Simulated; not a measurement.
# Ewald energy of the pseudo-ions in diamond and its pressure, estimated with the ion-sphere model

I have a plane-wave relaxation of diamond in front of me, and one part of its total energy is the Ewald term. I want to know by hand how large this energy should be and what pressure it exerts. A wrong valence charge, or an energy per cell read as an energy per atom, would show up at once.

## From a lattice to one sphere

The code drops the $G=0$ terms of the ion-ion, ion-electron and electron-electron energies, because each diverges alone, while the divergences cancel in the sum for a neutral crystal. What remains of the ion-ion part is the energy of point charges $Ze$ in a uniform background of opposite charge.

Each ion owns a Wigner-Seitz cell of volume $V_a$, which is neutral with its share of background. I replace this cell by a sphere of the same volume and radius $r_s$. A neutral sphere with its ion at the centre has no field outside, so I let the spheres not interact. This is the one real approximation, and I return to it below.

Two energies are left. The mean of $1/r$ over a uniform sphere is $3/(2r_s)$, which gives the attraction of the ion to its background. Building up the sphere shell by shell gives its self-energy, with the factor $3/5$:

$$E=\left(-\frac32+\frac35\right)\frac{Z^2e^2}{4\pi\varepsilon_0 r_s}=-\frac{9}{10}\,\frac{Z^2e^2}{4\pi\varepsilon_0 r_s}.$$

Since $r_s\propto V_a^{1/3}$, the energy goes as $V_a^{-1/3}$ at fixed $Z$, and

$$P=-\frac{dE}{dV_a}=\frac{E}{3V_a}.$$

## The numbers

The volume is the computed one, from a relaxation whose starting structure came from the Crystallography Open Database. The charge is 4 because the data set treats the two 1s electrons as core.

| quantity | symbol | value | unit | origin |
| --- | --- | --- | --- | --- |
| volume an atom | $V_a$ | 5.6410 | Å³ | computed [1] |
| valence charge of the C pseudo-ion | $Z$ | 4 | e | property of the data set used in the run |

[1] Computed: unnamed code, plane-wave PAW DFT, r2SCAN; relaxation of a reference phase for chemical potentials.

Constants: $e^2/4\pi\varepsilon_0$ = 14.4 eV Å; 160.22 GPa per eV/Å³.

The runs behind the computed values (settings):

| task | program | k mesh | cutoff | occupations | volume an atom (Å³) |
| --- | --- | --- | --- | --- | --- |
| relaxation | unnamed code | 13×13×13 | 500 eV | fermi-dirac 0.01 eV | 5.6410 |

The radius of the sphere is

$$r_s=\left(\frac{3V_a}{4\pi}\right)^{1/3}=\left(\frac{3\times5.6410\ \text{Å}^3}{4\pi}\right)^{1/3}=1.1043\ \text{Å}.$$

The attraction of the ion to its sphere is

$$E_1=-\frac32\times\frac{4^2\times14.400\ \text{eV Å}}{1.1043\ \text{Å}}=-312.96\ \text{eV},$$

and the self-energy of the sphere is

$$E_2=\frac35\times\frac{4^2\times14.400\ \text{eV Å}}{1.1043\ \text{Å}}=125.18\ \text{eV}.$$

The self-energy gives back two fifths of the attraction, as the prefactors require. The sum, per atom, is

$$E=-312.96\ \text{eV}+125.18\ \text{eV}=-187.78\ \text{eV}.$$

For the pressure I convert with 160.22 GPa per eV/Å³:

$$P=\frac{-187.78\ \text{eV}}{3\times5.6410\ \text{Å}^3}\times160.22\ \frac{\text{GPa}}{\text{eV/Å}^3}=-1778\ \text{GPa}.$$

The negative sign means that this term pulls the crystal together.

## Against the lattice sum

| quantity | this estimate | held against | unit | estimate less reference |
| --- | --- | --- | --- | --- |
| electrostatic energy an atom, against the Ewald sum of the run | −187.78 | −174.30 (a) | eV | −13 (−7.7 %) |

(a) Full calculation, as in [1].

The reference is the Ewald sum of the same run, so it is a computed quantity and not a measurement. It uses the same volume and the same charge as my estimate. Once these are fixed, the energy of point charges in a uniform background depends only on how the points are arranged. The density functional, the cutoff and the k mesh enter only through the shared volume, so they can't explain the miss. The whole 7.7 % comes from replacing the lattice by separate spheres.

The geometry shows why diamond suffers. Its cubic cell holds eight atoms and has the edge $2V_a^{1/3}$; the nearest neighbour sits at $\sqrt3/4$ of that edge. Compared with the diameter of the sphere,

$$\frac{d}{2r_s}=\frac{\sqrt3/2}{2\,(3/4\pi)^{1/3}}\approx0.7.$$

Neighbouring spheres therefore overlap strongly along the bonds and leave holes elsewhere, whereas the true background is uniform. The sign of the miss is also settled: by a result of Lieb and Narnhofer, the ion-sphere energy is a lower bound for equal point charges in a uniform background. A lattice with a rounder cell comes closer to it.

The lattice sum has the same $V_a^{-1/3}$ law, because a uniform expansion stretches all distances alike. My pressure is thus too strongly negative by the same 7.7 %.

## What the term can and cannot tell

The estimate confirms the charge and the count per atom. It tests the volume only weakly, because the energy changes as the inverse cube root of it, and it can't replace the exact sum. Even half a per cent of this term is nearly 1 eV per atom, far more than the total-energy difference between diamond and graphite.

Nor is the pressure one that the crystal feels as a whole. At the relaxed volume the other terms of the total energy balance it, with the kinetic energy of the electrons pushing outward. The Ewald energy alone depends on which electrons count as valence; only its sum with the Hartree and ion-electron terms is free of the convention for $G=0$.

## What limits the accuracy

Among the data, only $V_a$ carries a real doubt. An error of 1 % in it, a cautious allowance for this functional and a stiff covalent crystal, would change $E$ by about 0.3 % and $P$, which goes as $V_a^{-4/3}$, by about 1.3 %. The charge enters as $Z^2$, but it is an exact integer fixed by the data set. The limit is therefore the factor $9/10$, which belongs to the sphere and is too large for the open diamond lattice.

Cost of the run (cell relaxation, r2SCAN, C, 2 atoms, k-mesh 13×13×13, cutoff 500 eV): 2.1 s of wall time on 8 threads of AMD EPYC 7R43 (Zen 3), shared host.
